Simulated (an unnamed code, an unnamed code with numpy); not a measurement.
# Strain and the band edges of SnO2

What does a small strain do to the gap and valleys of SnO2? The cell was relaxed beforehand at this level; its volume lies 0.5 % over that of the starting entry.

Program: the unnamed code. Level of theory: DFT PBEsol, scalar-relativistic, plane waves, PAW; PAW set soft_1. Results are calculated unless marked as measured.

This is a report of a sequence of runs, with most program output left out.

**1. Starting point**

Symmetry: I4_1/amd, No. 141, tetragonal system. Conventional cell: a = 4.010 Å, b = 4.010 Å, c = 10.249 Å, α = 90.00°, β = 90.00°, γ = 90.00°. Sn has 6 O at 2.06 to 2.08 Å nearest. O has 3 Sn at 2.06 to 2.08 Å nearest. Farther neighbours and most contacts between anions are not listed.

**2. Tighter thresholds**

The runs that follow take small differences, which need a base closer to rest than an ordinary relaxation gives.

input.yaml reads:

```yaml
crystal:
  lattice:
    - [-2.0051639893, 2.0051639893, 5.1244956413]
    - [2.0051639893, -2.0051639893, 5.1244956413]
    - [2.0051639893, 2.0051639893, -5.1244956413]
  atoms:
    - { symbol: Sn, position: [0.75, 0.25, 0.5] }
    - { symbol: Sn, position: [0.0, 0.0, 0.0] }
    - { symbol: O, position: [0.7971307345, 0.7971307345, 0.0] }
    - { symbol: O, position: [0.9528692655, 0.4528692655, 0.5] }
    - { symbol: O, position: [0.2028692655, 0.2028692655, 0.0] }
    - { symbol: O, position: [0.5471307345, 0.0471307345, 0.5] }
kpoints:
  mp_grid: { grid: [8, 8, 8] }
hamiltonian:
  xc: pbesol
  pseudopotentials: { kind: paw, paw: { folder: soft_1 }, xc_functional: pbe }
scf:
  occupations: { method: fixed }
output:
  forces: true
  stress: true
  eigenvalues: true
basis:
  ecutwfc: 600.0
relax:
  adjacent_minimum: "off"
  f_tol: 0.001
  max_steps: 60
  cell: { stress_tol: 0.01 }
```

The run is started by

```bash
$ dft run input.yaml --threads 4 --pin off --max-ram 16384MiB --backend cpu --events-out ev --progress --plain --runs-dir out
```

Elapsed: 18 s, on 4 threads of Arm Neoverse V1, shared host; peak memory 0.56 GiB; 69 s of CPU time.

Little changed from the start: no atom moved by 0.005 Å and no cell edge by 0.1 %.

Numbers from this step:

* free energy: -14142.8083 eV
* pressure: 0.002915 GPa
* energy per atom: -2357.1347 eV
* volume per atom: 13.74 Å³/atom
* VBM k: 0.25, 0.25, 0.25
* CBM k: 0, 0, 0
* gap on the ground-state mesh: 1.545 eV
* direct gap on the ground-state mesh: 1.915 eV

**3. Effective masses**

The curvature is taken from levels at small steps around each extremum, in 13 directions and at two step lengths.

input.yaml reads:

```yaml
crystal:
  lattice:
    - [-2.0056318197, 2.0056318197, 5.1219220373]
    - [2.0056318197, -2.0056318197, 5.1219220373]
    - [2.0056318197, 2.0056318197, -5.1219220373]
  atoms:
    - { symbol: Sn, position: [0.75, 0.25, 0.5] }
    - { symbol: Sn, position: [0.0, 0.0, 0.0] }
    - { symbol: O, position: [0.7970657986, 0.7970657986, 0.0] }
    - { symbol: O, position: [0.9529342014, 0.4529342014, 0.5] }
    - { symbol: O, position: [0.2029342014, 0.2029342014, 0.0] }
    - { symbol: O, position: [0.5470657986, 0.0470657986, 0.5] }
kpoints:
  mp_grid: { grid: [8, 8, 8] }
hamiltonian:
  xc: pbesol
  pseudopotentials: { kind: paw, paw: { folder: soft_1 }, xc_functional: pbe }
scf:
  occupations: { method: gaussian, width: 0.01 }
  n_extra_bands: 12
output:
  eigenvalues: true
  eigenstates:
    kpoints:
      - [0.0, 0.0, 0.0]
      - [-0.00255365, 0.00255365, 0.00255365]
      - [0.00255365, -0.00255365, 0.00255365]
      - [0.006521434, 0.006521434, -0.006521434]
      - [0.0, 0.0, 0.003611406]
      - [-0.003611406, 0.003611406, 0.0]
      - [0.002805647, 0.006417053, -0.002805647]
      - [-0.006417053, -0.002805647, 0.006417053]
      [... 151 more points cut here ...]
basis:
  ecutwfc: 600.0
checkpoint:
  read: start.run
  write: ck
  compress: false
  write_wavefunctions: false
  write_every: 100000
```

The job ended after 13 s (4 threads; peak memory 0.64 GiB).

Numbers from this step:

* free energy: -14142.8084 eV
* gap: 1.541 eV
* least direct gap at the extrema: 1.915 eV

Principal masses from central differences at 0.008 and 0.03 1/Å; none where several bands meet, where no mass tensor could be fitted or where the gap at the point is too small for a parabola. Band extrema:

```
      band             point      k1      k2    k3  valleys in the zone  degeneracy  E - E_VBM (eV)  direct gap there (eV)  m1 (m_e)  m2 (m_e)  m3 (m_e)  DOS mass of one valley (m_e)  conductivity mass (m_e)  non-parabolicity (1/eV)
conduction                 Γ       0       0     0                    1           1           1.541                  1.915     0.202     0.225     0.225                         0.217                    0.217                        -
   valence  (0.17,0.17,0.28)  0.1667  0.1667  0.28                    8           1               0                  6.748      2.29      2.67      21.3                          5.07                      3.5                        -
   valence                 P    0.25    0.25  0.25                    2           2         -0.0042                  7.152         -         -         -                             -                        -                        -
```

The refined gap is 1.541 eV, 4 meV under the value on the ground-state mesh, which misses an extremum.

**4. Strained cell: uniform, +0.5 %**

Uniform scaling of the cell gives the volume potentials and the stiffness against it.

The cell differs from the one that the last finished run ended in (a 5.855 → 5.884 Å, b 5.855 → 5.884 Å, c 5.855 → 5.884 Å).

input.yaml reads:

```yaml
crystal:
  lattice:
    - [-2.0156599788, 2.0156599788, 5.1475316475]
    - [2.0156599788, -2.0156599788, 5.1475316475]
    - [2.0156599788, 2.0156599788, -5.1475316475]
  atoms:
    - { symbol: Sn, position: [0.75, 0.25, 0.5] }
    - { symbol: Sn, position: [0.0, 0.0, 0.0] }
    - { symbol: O, position: [0.7970657986, 0.7970657986, 0.0] }
    - { symbol: O, position: [0.9529342014, 0.4529342014, 0.5] }
    - { symbol: O, position: [0.2029342014, 0.2029342014, 0.0] }
    - { symbol: O, position: [0.5470657986, 0.0470657986, 0.5] }
kpoints:
  mp_grid: { grid: [6, 6, 6] }
hamiltonian:
  xc: pbesol
  pseudopotentials: { kind: paw, paw: { folder: soft_1 }, xc_functional: pbe }
scf:
  occupations: { method: gaussian, width: 0.01 }
  n_extra_bands: 8
output:
  forces: true
  stress: true
  eigenvalues: true
  eigenstates:
    kpoints:
      - [0.0, 0.0, 0.0]
      - [0.386576608, 0.280019696, 0.166701848]
      - [-0.166701848, -0.166701848, -0.280019696]
      - [-0.166701848, -0.166701848, -0.386576608]
      - [0.280019696, 0.386576608, 0.166701848]
  write_potential: true
  volumetric_format: npy
basis:
  ecutwfc: 600.0
relax:
  adjacent_minimum: "off"
  f_tol: 0.002
  max_steps: 30
```

It took 10 s on 4 threads; peak memory 0.53 GiB; 38 s of CPU time.

The steps of the relaxation:

```csv
step,energy less that of the first step (eV),largest force component (eV/Å)
1,0.0000,0.0907
2,-0.0010,0.0268
3,-0.0011,0.0002
4,-0.0011,0.0002
```

The run keeps the 16 symmetry operations that it works with, so distortions that break them were not tested.

The relaxed structure:

```xyz
6
Lattice="-2.0157 2.0157 5.1475 2.0157 -2.0157 5.1475 2.0157 2.0157 -5.1475" Properties=species:S:1:pos:R:3 pbc="T T T"
Sn    0.0000    2.0157    2.5738
Sn    0.0000    0.0000    0.0000
O     0.0000    0.0000    8.2121
O     0.0000    2.0157    4.6567
O     0.0000    0.0000    2.0829
O     0.0000    2.0157    0.4908
```

From the run's Fermi level; bands 1 to 26 are filled. Levels at the listed points:

```csv
k1,k2,k3,band 24 (eV),band 25 (eV),band 26 (eV),band 27 (eV),band 28 (eV),band 29 (eV)
0,0,0,-1.341,-1.049,-1.049,0.7166,4.71,8.486
0.3866,0.28,0.1667,-1.272,-0.7818,-0.6996,5.896,6.258,6.999
-0.1667,-0.1667,-0.28,-1.272,-0.7818,-0.6996,5.896,6.258,6.999
-0.1667,-0.1667,-0.3866,-1.272,-0.7818,-0.6996,5.896,6.258,6.999
0.28,0.3866,0.1667,-1.272,-0.7818,-0.6996,5.896,6.258,6.999
```

The pressure is -2.20 GPa.

From the first step to the last the energy fell by 0.001 eV, and the largest move was 0.006 Å (O5 and 3 other atoms alike).

**5. Strained cell: uniform, -0.5 %**

The same strain reversed: the difference of the two runs gives the linear term.

The cell differs from the one that the last finished run ended in (a 5.884 → 5.826 Å, b 5.884 → 5.826 Å, c 5.884 → 5.826 Å).

Changes to input.yaml since step 4:

```diff
@@ -2,5 +2,5 @@
   lattice:
-    - [-2.0156599788, 2.0156599788, 5.1475316475]
-    - [2.0156599788, -2.0156599788, 5.1475316475]
-    - [2.0156599788, 2.0156599788, -5.1475316475]
+    - [-1.9956036606, 1.9956036606, 5.0963124272]
+    - [1.9956036606, -1.9956036606, 5.0963124272]
+    - [1.9956036606, 1.9956036606, -5.0963124272]
   atoms:
```

It took 10 s on 4 threads; peak memory 0.53 GiB; 38 s of CPU time.

The steps of the relaxation:

```
step  energy less that of the first step (eV)  largest force component (eV/Å)
   1                                   0.0000                          0.0965
   2                                  -0.0011                          0.0299
   3                                  -0.0012                          0.0002
   4                                  -0.0012                          0.0002
```

The run keeps the 16 symmetry operations that it works with, so distortions that break them were not tested.

The relaxed structure:

```xyz
6
Lattice="-1.9956 1.9956 5.0963 1.9956 -1.9956 5.0963 1.9956 1.9956 -5.0963" Properties=species:S:1:pos:R:3 pbc="T T T"
Sn    0.0000    1.9956    2.5482
Sn    0.0000    0.0000    0.0000
O     0.0000    0.0000    8.1179
O     0.0000    1.9956    4.6228
O     0.0000    0.0000    2.0747
O     0.0000    1.9956    0.4735
```

From the run's Fermi level; bands 1 to 26 are filled. Levels at the listed points:

```
     k1       k2       k3  band 24 (eV)  band 25 (eV)  band 26 (eV)  band 27 (eV)  band 28 (eV)  band 29 (eV)
      0        0        0        -1.502        -1.226        -1.226        0.8418         4.785         8.466
 0.3866     0.28   0.1667        -1.383       -0.9073       -0.8275         6.074         6.472         7.081
-0.1667  -0.1667    -0.28        -1.383       -0.9073       -0.8275         6.074         6.472         7.081
-0.1667  -0.1667  -0.3866        -1.383       -0.9073       -0.8275         6.074         6.472         7.081
   0.28   0.3866   0.1667        -1.383       -0.9073       -0.8275         6.074         6.472         7.081
```

The pressure is 2.38 GPa.

From the first step to the last the energy fell by 0.001 eV, and the largest move was 0.006 Å (O3 and 3 other atoms alike).

**6. Strained cell: along x, +0.5 %**

A stretch along x gives the potentials and stresses for that axis.

The cell differs from the one that the last finished run ended in (a 5.826 → 5.858 Å, b 5.826 → 5.858 Å, c 5.826 → 5.858 Å).

Changes to input.yaml since step 5:

```diff
@@ -2,5 +2,5 @@
   lattice:
-    - [-1.9956036606, 1.9956036606, 5.0963124272]
-    - [1.9956036606, -1.9956036606, 5.0963124272]
-    - [1.9956036606, 1.9956036606, -5.0963124272]
+    - [-2.0156599788, 2.0056318197, 5.1219220373]
+    - [2.0156599788, -2.0056318197, 5.1219220373]
+    - [2.0156599788, 2.0056318197, -5.1219220373]
   atoms:
```

Run time: 16 s. Hardware: 4 threads; peak memory 0.57 GiB.

No atom moved by 0.005 Å in the relaxation.

From the run's Fermi level; bands 1 to 26 are filled. Levels at the listed points:

```
     k1       k2       k3  band 24 (eV)  band 25 (eV)  band 26 (eV)  band 27 (eV)  band 28 (eV)  band 29 (eV)
      0        0        0        -1.389        -1.121        -1.103        0.7584         4.725         8.484
 0.3866     0.28   0.1667        -1.316       -0.8245       -0.7424         5.951         6.327         7.016
-0.1667  -0.1667    -0.28        -1.316       -0.8245       -0.7424         5.951         6.327         7.016
-0.1667  -0.1667  -0.3866        -1.316       -0.8245       -0.7424         5.951         6.327         7.016
   0.28   0.3866   0.1667        -1.316       -0.8245       -0.7424         5.951         6.327         7.016
```

**7. Strained cell: along x, -0.5 %**

Changes to input.yaml since step 6:

```diff
@@ -2,5 +2,5 @@
   lattice:
-    - [-2.0156599788, 2.0056318197, 5.1219220373]
-    - [2.0156599788, -2.0056318197, 5.1219220373]
-    - [2.0156599788, 2.0056318197, -5.1219220373]
+    - [-1.9956036606, 2.0056318197, 5.1219220373]
+    - [1.9956036606, -2.0056318197, 5.1219220373]
+    - [1.9956036606, 2.0056318197, -5.1219220373]
   atoms:
```

Elapsed: 16 s, on 4 threads; peak memory 0.57 GiB; 60 s of CPU time.

Hardly anything moved in the relaxation; the energy changed by under 0.2 meV an atom.

From the run's Fermi level; bands 1 to 26 are filled. Levels at the listed points:

```
     k1       k2       k3  band 24 (eV)  band 25 (eV)  band 26 (eV)  band 27 (eV)  band 28 (eV)  band 29 (eV)
      0        0        0        -1.438        -1.169        -1.152        0.7989         4.769         8.468
 0.3866     0.28   0.1667        -1.339       -0.8635       -0.7836          6.02         6.405         7.061
-0.1667  -0.1667    -0.28        -1.339       -0.8635       -0.7836          6.02         6.405         7.061
-0.1667  -0.1667  -0.3866        -1.339       -0.8635       -0.7836          6.02         6.405         7.061
   0.28   0.3866   0.1667        -1.339       -0.8635       -0.7836          6.02         6.405         7.061
```

**8. Strained cell: along z, +0.5 %**

A stretch along z gives the potentials and stresses for that axis.

The cell differs from the one that the last finished run ended in (a 5.851 → 5.877 Å, b 5.851 → 5.877 Å, c 5.851 → 5.877 Å).

Changes to input.yaml since step 7:

```diff
@@ -2,5 +2,5 @@
   lattice:
-    - [-1.9956036606, 2.0056318197, 5.1219220373]
-    - [1.9956036606, -2.0056318197, 5.1219220373]
-    - [1.9956036606, 2.0056318197, -5.1219220373]
+    - [-2.0056318197, 2.0056318197, 5.1475316475]
+    - [2.0056318197, -2.0056318197, 5.1475316475]
+    - [2.0056318197, 2.0056318197, -5.1475316475]
   atoms:
```

Wall time 9.8 s (4 threads); peak memory 0.53 GiB; 37 s of CPU time.

From the run's Fermi level; bands 1 to 26 are filled. Levels at the listed points:

```csv
k1,k2,k3,band 24 (eV),band 25 (eV),band 26 (eV),band 27 (eV),band 28 (eV),band 29 (eV)
0,0,0,-1.389,-1.096,-1.096,0.756,4.753,8.47
0.3866,0.28,0.1667,-1.295,-0.8197,-0.7397,5.965,6.337,7.043
-0.1667,-0.1667,-0.28,-1.295,-0.8197,-0.7397,5.965,6.337,7.043
-0.1667,-0.1667,-0.3866,-1.295,-0.8197,-0.7397,5.965,6.337,7.043
0.28,0.3866,0.1667,-1.295,-0.8197,-0.7397,5.965,6.337,7.043
```

**9. Strained cell: along z, -0.5 %**

The opposite sign, so that central differences cancel the even orders.

The cell differs from the one that the last finished run ended in (a 5.877 → 5.832 Å, b 5.877 → 5.832 Å, c 5.877 → 5.832 Å, α 140.1 → 139.8°, β 140.1 → 139.8°, γ 57.7 → 58.2°).

Changes to input.yaml since step 8:

```diff
@@ -2,5 +2,5 @@
   lattice:
-    - [-2.0056318197, 2.0056318197, 5.1475316475]
-    - [2.0056318197, -2.0056318197, 5.1475316475]
-    - [2.0056318197, 2.0056318197, -5.1475316475]
+    - [-2.0056318197, 2.0056318197, 5.0963124272]
+    - [2.0056318197, -2.0056318197, 5.0963124272]
+    - [2.0056318197, 2.0056318197, -5.0963124272]
   atoms:
```

The job ended after 9.8 s (4 threads; peak memory 0.53 GiB).

From the run's Fermi level; bands 1 to 26 are filled. Levels at the listed points:

```
     k1       k2       k3  band 24 (eV)  band 25 (eV)  band 26 (eV)  band 27 (eV)  band 28 (eV)  band 29 (eV)
      0        0        0        -1.452        -1.177        -1.177        0.8002          4.74         8.483
 0.3866     0.28   0.1667        -1.359       -0.8673       -0.7853         6.006         6.394         7.035
-0.1667  -0.1667    -0.28        -1.359       -0.8673       -0.7853         6.006         6.394         7.035
-0.1667  -0.1667  -0.3866        -1.359       -0.8673       -0.7853         6.006         6.394         7.035
   0.28   0.3866   0.1667        -1.359       -0.8673       -0.7853         6.006         6.394         7.035
```

**10. Deformation potentials**

Levels of different cells share no zero. Differences between bands need none; single edges are taken against the potential at the nuclei.

This step: DFT PBEsol, scalar-relativistic, plane waves, PAW; PAW set soft_1 (unnamed code with numpy post-processing).

This step gave:

```
modulus for uniform scaling (Voigt)     : 152.9 GPa
conduction volume potential             : -7.014 eV, from the electrostatic potential at the nuclei
valence volume potential                : 1.424 eV, from the electrostatic potential at the nuclei
longitudinal constants                  : 291.1, 291.1, 198.5 GPa, along x, y and z of the run's Cartesian frame, ions relaxed
effective acoustic potentials           : 7.64, 1.49 eV, electrons and holes, as the scattering model takes them: the volume part, with a shear part where a uniaxial potential or b and d were obtained; below cubic symmetry the r.m.s. over the strain directions that were run, each counted once
bulk modulus                            : 151 GPa
volume deformation potential of the gap : -8.438 eV, dE_gap/dlnV
pressure coefficient of the gap         : 56.5 meV/GPa
```

Central differences at +-0.005; hydro per unit volume strain; mean over a degenerate set; potential at the nuclei: smooth potential under a Gaussian of 0.2 Å, mean over atoms; neither reference gives absolute potentials. Deformation, by row:

| strain | band | point | kx (Å⁻¹) | ky (Å⁻¹) | kz (Å⁻¹) | dE/d(strain), from the electrostatic potential at the nuclei (eV) | the same from the deepest semicore band (eV) | lowest branch less the mean (eV) | highest branch less the mean (eV) |
| --- | --- | --- | --- | --- | --- | --- | --- | --- | --- |
| hydro | conduction | Γ | 0 | 0 | 0 | -7.014 | - | - | - |
| hydro | valence | (0.17,0.17,0.28) | 0.7 | -0.7 | -0.204 | 1.424 | - | - | - |
| xx | conduction | Γ | 0 | 0 | 0 | -6.059 | - | - | - |
| xx | valence | (0.17,0.17,0.28) | 0.7 | -0.7 | -0.204 | 2.112 | - | - | - |
| zz | conduction | Γ | 0 | 0 | 0 | -8.938 | - | - | - |
| zz | valence | (0.17,0.17,0.28) | 0.7 | -0.7 | -0.204 | 0.044 | - | - | - |

One per cent more volume, by uniform scaling, moves the gap of 1.54 eV by -84 meV.

**11. Summary of results**

```json
{
  "modulus for uniform scaling (Voigt)": "152.9 GPa",
  "conduction volume potential": "-7.014 eV, from the electrostatic potential at the nuclei",
  "valence volume potential": "1.424 eV, from the electrostatic potential at the nuclei",
  "longitudinal constants": "291.1, 291.1, 198.5 GPa, along x, y and z of the run's Cartesian frame, ions relaxed",
  "effective acoustic potentials": "7.64, 1.49 eV, electrons and holes, as the scattering model takes them: the volume part, with a shear part where a uniaxial potential or b and d were obtained; below cubic symmetry the r.m.s. over the strain directions that were run, each counted once",
  "bulk modulus": "151 GPa",
  "volume deformation potential of the gap": "-8.438 eV, dE_gap/dlnV",
  "pressure coefficient of the gap": "56.5 meV/GPa"
}
```

**Reading.** The gap changes by -8.44 eV per unit of uniform volume strain, and by 56 meV per GPa of hydrostatic pressure. Uniform shrinking of the cell opens the gap. Differences between bands need no reference. Shifts of a single edge depend on the reference, and the one used here is not absolute. Spin–orbit coupling is left out, which can shift and split bands of the heavier elements. A valley off the symmetry points is so flat that its masses mean little at room temperature. The PAW files were made for PBE, whichever functional acts on the valence electrons.

[Launcher and loader lines and one remark on files are left out of these logs.]

[Logs are printed without paths, hosts, clocks, repeated set-up lines and the standing remarks that a program may print on its own settings, such as how far it seeks lower states.]

[Hosts, paths, dates, database ids (printed as entryN), source tags and the programs' standing remarks are cut or masked in the printed files.]
